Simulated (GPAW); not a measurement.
# Local fields in the dielectric function of CaO (Fm-3m), part 2 of 2

Aim: the dielectric function of CaO (Fm-3m), with and without local fields.

GPAW 26.7.0; PBE and many-body steps on it, plane waves.

So far. Step 3 (RPA response): The static value is 3.61. Step 4 (ALDA response): The static value is 3.74.

## Step 5: RPA response, local-field cutoff (10×10×10 mesh, 36 bands, screening to 100 eV, broadening 0.2 eV)

This step: linear response, RPA, on PBE, plane waves, PAW.

File run.py:

```python
import json
import numpy as np
from gpaw.mpi import world
from gpaw.response.df import DielectricFunction

df = DielectricFunction('full.gpw',
    ecut=100,
    nbands=36,
    eta=0.2,
    frequencies={'type': 'nonlinear', 'domega0': 0.05, 'omega2': 10.0},
    intraband=False,
    txt='df.txt')
res = {'optical': {}, 'eels': []}
for d in 'x':
    y0, y = df.get_dielectric_function(direction=d, xc='RPA', filename=None)
    res['optical'][d] = [y0.real, y0.imag, y.real, y.imag]
res['w'] = df.get_frequencies()
for q_c in [[0.5, 0, 0]]:
    res['eels'].append(df.get_eels_spectrum(q_c=q_c, xc='RPA', filename=None))

if world.rank == 0:
    with open('result.json', 'w') as f:
        json.dump(res, f, default=lambda x: x.tolist())
```

Run with:

```sh
$ mpirun -n 4 gpaw python run.py
```

Numbers of over 12 decimals in the logs are rounded to 6 here.

The program printed:

```text
Using integrator: PointIntegrator
NonLinearFrequencyDescriptor(from 0.000 to 90.317 eV, 382 points)
Nonperiodic BCs:  [False False False]
Using integrator: PointIntegrator
NonLinearFrequencyDescriptor(from 0.000 to 90.317 eV, 382 points)
Nonperiodic BCs:  [False False False]

Calculating chi0 body with:
    Ground state adapter containing:
    Number of spins: 1
    Number of kpoints: 1000
    Number of irreducible kpoints: 47
    Number of completely occupied states: 8
    Number of partially occupied states: 8
    Occupied states memory: 0.9765625 M / cpu

    Linear response parametrization:
    q_c: [0.0, 0.0, 0.0]
    Number of frequency points: 382
    Planewave cutoff: 100.0
    Number of bands: 36
    Number of planewaves: 59
    Broadening (eta): 0.2
    comm.size: 4
    kncomm.size: 4
    blockcomm.size: 1

    Memory estimate of potentially large arrays:
        chi0_wGG: 20.290253 M / cpu
Integrating chi0 body.

Symmetries of q_c:
    Direct symmetries (Uq -> q): 48
    Indirect symmetries (TUq -> q): 0
In total 48 allowed symmetries.

  [... matrices ...]
47 groups of equivalent kpoints. 95.3% reduction.

Integral kind: spectral function

Calculating chi0 optical extensions with:
    Ground state adapter containing:
    Number of spins: 1
    Number of kpoints: 1000
    Number of irreducible kpoints: 47
    Number of completely occupied states: 8
    Number of partially occupied states: 8
    Occupied states memory: 0.9765625 M / cpu

    Linear response parametrization:
    Number of frequency points: 382
    Planewave cutoff: 100.0
    Number of bands: 36
    Number of planewaves: 59
    Broadening (eta): 0.2
Integrating chi0 head and wings.

Symmetries of q_c:
    Direct symmetries (Uq -> q): 48
    Indirect symmetries (TUq -> q): 0
In total 48 allowed symmetries.

  [... matrices ...]
47 groups of equivalent kpoints. 95.3% reduction.

Integral kind: spectral function wings

Calculating chi0 body with:
    Ground state adapter containing:
    Number of spins: 1
    Number of kpoints: 1000
    Number of irreducible kpoints: 47
    Number of completely occupied states: 8
    Number of partially occupied states: 8
    Occupied states memory: 0.9765625 M / cpu

    Linear response parametrization:
    q_c: [0.5, 0.0, 0.0]
    Number of frequency points: 382
    Planewave cutoff: 100.0
    Number of bands: 36
    Number of planewaves: 70
    Broadening (eta): 0.2
    comm.size: 4
    kncomm.size: 4
    blockcomm.size: 1

    Memory estimate of potentially large arrays:
        chi0_wGG: 28.561401 M / cpu
Integrating chi0 body.

Symmetries of q_c:
    Direct symmetries (Uq -> q): 12
    Indirect symmetries (TUq -> q): 0
In total 12 allowed symmetries.

  [... matrices ...]
116 groups of equivalent kpoints. 88.4% reduction.

Integral kind: spectral function
```

Wall time 6.2 s (4 MPI ranks of Arm Neoverse V1, shared host); peak memory 1 GiB.

Numbers from this step:

| Property | Result |
| --- | --- |
| ε at zero frequency | 3.525 |
| the same without local fields | 3.844 |

The static value is 3.52.

The ε₂ has structure finer than the step of the table below, so its rows give means over 2 eV, whole bins alone (the curve runs from 0 to 39.8 eV). Peaks (eV: height): xx, no local fields 9.4: 5.81, 15.2: 1.54, 27.2: 3.40; xx, local fields 9.6: 5.40, 15.2: 1.40, 32.0: 1.66.

RPA, broadening 0.2 eV. Table of ε₂ by photon energy; means over each step:

```
photon energy (eV)  xx, no local fields  xx, local fields
                 2               0.0509            0.0450
                 4                0.779             0.677
                 6                 2.81              2.48
                 8                 4.30              3.82
                10                 4.00              3.91
                12                0.725             0.730
                14                0.686             0.593
                16                 1.24              1.11
                18                0.982             0.821
                20                0.653             0.615
                22                0.669             0.409
                24                 1.37             0.544
                26                 2.27             0.556
                28                 2.49             0.705
                30                0.821              1.13
                32                0.371              1.37
                34                0.302             0.761
                36                0.166             0.788
                38                0.153             0.449
```

## Step 6: RPA response, fewer bands (10×10×10 mesh, 10 bands, screening to 50 eV, broadening 0.2 eV)

run.py: that of step 5 with these lines changed.

```diff
@@ -6,4 +6,4 @@
 df = DielectricFunction('full.gpw',
-    ecut=100,
-    nbands=36,
+    ecut=50,
+    nbands=10,
     eta=0.2,
@@ -17,3 +17,3 @@
 res['w'] = df.get_frequencies()
-for q_c in [[0.5, 0, 0]]:
+for q_c in []:
     res['eels'].append(df.get_eels_spectrum(q_c=q_c, xc='RPA', filename=None))
```

Run with:

```sh
$ mpirun -n 4 gpaw python run.py
```

The program printed:

```text
Using integrator: PointIntegrator
NonLinearFrequencyDescriptor(from 0.000 to 46.146 eV, 318 points)
Nonperiodic BCs:  [False False False]
Using integrator: PointIntegrator
NonLinearFrequencyDescriptor(from 0.000 to 46.146 eV, 318 points)
Nonperiodic BCs:  [False False False]

Calculating chi0 body with:
    Ground state adapter containing:
    Number of spins: 1
    Number of kpoints: 1000
    Number of irreducible kpoints: 47
    Number of completely occupied states: 8
    Number of partially occupied states: 8
    Occupied states memory: 0.9765625 M / cpu

[...]
Ground state adapter containing:
    Number of spins: 1
    Number of kpoints: 1000
    Number of irreducible kpoints: 47
    Number of completely occupied states: 8
    Number of partially occupied states: 8
    Occupied states memory: 0.9765625 M / cpu

    Linear response parametrization:
    Number of frequency points: 318
    Planewave cutoff: 50.0
    Number of bands: 10
    Number of planewaves: 15
    Broadening (eta): 0.2
Integrating chi0 head and wings.

Symmetries of q_c:
    Direct symmetries (Uq -> q): 48
    Indirect symmetries (TUq -> q): 0
In total 48 allowed symmetries.

  [... matrices ...]
47 groups of equivalent kpoints. 95.3% reduction.

Integral kind: spectral function wings
```

Wall time 3.6 s (4 MPI ranks); peak memory 0.47 GiB.

This step gave:

- ε at zero frequency: 2.422
- the same without local fields: 2.458

## Step 7: RPA response, scissors (10×10×10 mesh, 36 bands, screening to 50 eV, broadening 0.2 eV)

run.py: that of step 6 with these lines changed.

```diff
@@ -7,3 +7,3 @@
     ecut=50,
-    nbands=10,
+    nbands=36,
     eta=0.2,
@@ -11,2 +11,3 @@
     intraband=False,
+    eshift=0.5,
     txt='df.txt')
```

Run with:

```sh
$ mpirun -n 4 gpaw python run.py
```

The program printed:

```text
Using integrator: PointIntegrator
NonLinearFrequencyDescriptor(from 0.000 to 90.317 eV, 382 points)
Nonperiodic BCs:  [False False False]
Using integrator: PointIntegrator
NonLinearFrequencyDescriptor(from 0.000 to 90.317 eV, 382 points)
Nonperiodic BCs:  [False False False]

Calculating chi0 body with:
    Ground state adapter containing:
    Number of spins: 1
    Number of kpoints: 1000
    Number of irreducible kpoints: 47
    Number of completely occupied states: 8
    Number of partially occupied states: 8
    Occupied states memory: 0.9765625 M / cpu

[...]
Ground state adapter containing:
    Number of spins: 1
    Number of kpoints: 1000
    Number of irreducible kpoints: 47
    Number of completely occupied states: 8
    Number of partially occupied states: 8
    Occupied states memory: 0.9765625 M / cpu

    Linear response parametrization:
    Number of frequency points: 382
    Planewave cutoff: 50.0
    Number of bands: 36
    Number of planewaves: 15
    Broadening (eta): 0.2
Integrating chi0 head and wings.

Symmetries of q_c:
    Direct symmetries (Uq -> q): 48
    Indirect symmetries (TUq -> q): 0
In total 48 allowed symmetries.

  [... matrices ...]
47 groups of equivalent kpoints. 95.3% reduction.

Integral kind: spectral function wings
```

Run time: 4.4 s. Hardware: 4 MPI ranks; peak memory 0.87 GiB; 17 s of CPU time.

This step gave:

```
ε at zero frequency           : 3.471
the same without local fields : 3.691
```

The static value is 3.47.

The ε₂ has structure finer than the step of the table below, so its rows give means over 2 eV, whole bins alone (the curve runs from 0 to 39.8 eV). Peaks (eV: height): xx, no local fields 10.0: 5.78, 15.6: 1.54, 27.8: 3.39; xx, local fields 10.0: 5.69, 15.8: 1.51, 31.2: 2.17.

RPA, broadening 0.2 eV. ε₂ against photon energy; means over each step:

```
photon energy (eV)  xx, no local fields  xx, local fields
                 2               0.0378            0.0342
                 4                0.364             0.317
                 6                 2.47              2.21
                 8                 3.87              3.60
                10                 4.66              4.56
                12                 1.15              1.15
                14                0.519             0.475
                16                 1.26              1.20
                18                0.978             0.860
                20                0.786             0.813
                22                0.591             0.443
                24                 1.16             0.536
                26                 1.97             0.612
                28                 2.81             0.771
                30                 1.10              1.60
                32                0.406              1.65
                34                0.339             0.775
                36                0.190             0.697
                38                0.152             0.319
```

## Step 8: RPA response, no empty band (10×10×10 mesh, 8 bands, screening to 30 eV, broadening 0.2 eV)

run.py: that of step 7 with these lines changed.

```diff
@@ -6,4 +6,4 @@
 df = DielectricFunction('full.gpw',
-    ecut=50,
-    nbands=36,
+    ecut=30,
+    nbands=8,
     eta=0.2,
@@ -11,3 +11,2 @@
     intraband=False,
-    eshift=0.5,
     txt='df.txt')
```

Run with:

```sh
$ mpirun -n 4 gpaw python run.py
```

The program printed:

```text
Using integrator: PointIntegrator
NonLinearFrequencyDescriptor(from 0.000 to 37.914 eV, 296 points)
Nonperiodic BCs:  [False False False]
Using integrator: PointIntegrator
NonLinearFrequencyDescriptor(from 0.000 to 37.914 eV, 296 points)
Nonperiodic BCs:  [False False False]

Calculating chi0 body with:
    Ground state adapter containing:
    Number of spins: 1
    Number of kpoints: 1000
    Number of irreducible kpoints: 47
    Number of completely occupied states: 8
    Number of partially occupied states: 8
    Occupied states memory: 0.9765625 M / cpu

[...]
Ground state adapter containing:
    Number of spins: 1
    Number of kpoints: 1000
    Number of irreducible kpoints: 47
    Number of completely occupied states: 8
    Number of partially occupied states: 8
    Occupied states memory: 0.9765625 M / cpu

    Linear response parametrization:
    Number of frequency points: 296
    Planewave cutoff: 30.0
    Number of bands: 8
    Number of planewaves: 15
    Broadening (eta): 0.2
Integrating chi0 head and wings.

Symmetries of q_c:
    Direct symmetries (Uq -> q): 48
    Indirect symmetries (TUq -> q): 0
In total 48 allowed symmetries.

  [... matrices ...]
47 groups of equivalent kpoints. 95.3% reduction.

Integral kind: spectral function wings
```

Wall time 3.6 s (4 MPI ranks); peak memory 0.47 GiB; 14 s of CPU time.

Numbers from this step:

```
ε at zero frequency           : 1
the same without local fields : 1
```

The run ended normally, though the input holds a fault or crude settings.

The fault put into this input: no empty band.

## Step 9: The runs together

Times are wall times on 4 MPI ranks of Arm Neoverse V1, shared host, good to a factor of about two.

```
                                                                                               run  ε(0)  without local fields   time
                                                                                      RPA response  3.61                  3.84   12 s
                                                                                     ALDA response  3.74                  3.84  5.6 s
RPA response, local-field cutoff (10×10×10 mesh, 36 bands, screening to 100 eV, broadening 0.2 eV)  3.52                  3.84  6.2 s
        RPA response, fewer bands (10×10×10 mesh, 10 bands, screening to 50 eV, broadening 0.2 eV)  2.42                  2.46  3.6 s
           RPA response, scissors (10×10×10 mesh, 36 bands, screening to 50 eV, broadening 0.2 eV)  3.47                  3.69  4.4 s
```

## Step 10: What came out

| Property | Result |
| --- | --- |
| RPA response | ε(0) 3.61 |
| ALDA response | ε(0) 3.74 |
| RPA response, local-field cutoff (10×10×10 mesh, 36 bands, screening to 100 eV, broadening 0.2 eV) | ε(0) 3.52 |
| RPA response, fewer bands (10×10×10 mesh, 10 bands, screening to 50 eV, broadening 0.2 eV) | ε(0) 2.42 |
| RPA response, scissors (10×10×10 mesh, 36 bands, screening to 50 eV, broadening 0.2 eV) | ε(0) 3.47 |

In words: In the optical limit the electronic ε(0) is 3.61, against 3.84 without local fields. ALDA response: ε(0) = 3.74. RPA response, local-field cutoff (10×10×10 mesh, 36 bands, screening to 100 eV, broadening 0.2 eV): ε(0) = 3.52. RPA response, fewer bands (10×10×10 mesh, 10 bands, screening to 50 eV, broadening 0.2 eV): ε(0) = 2.42. RPA response, scissors (10×10×10 mesh, 36 bands, screening to 50 eV, broadening 0.2 eV): ε(0) = 3.47. ε(0) converges slowly with a Γ-centred mesh, and this one is not shown settled. Unless a shift is named, the levels are those of the density functional, and only a kernel with a long-range part can bind an exciton.

[Paths, hosts, dates, memory and timing lines, banners, echoed tables and standing remarks are left out of the program output.]

[Logs are printed without paths, hosts, clocks, repeated set-up lines and the standing remarks that a program may print on its own settings, such as how far it seeks lower states.]

[Runs of the session that timed out or met a known fault of the program may be left out.]

[Hosts, paths, dates, database ids (printed as entryN), source tags and the programs' standing remarks are cut or masked in the printed files.]
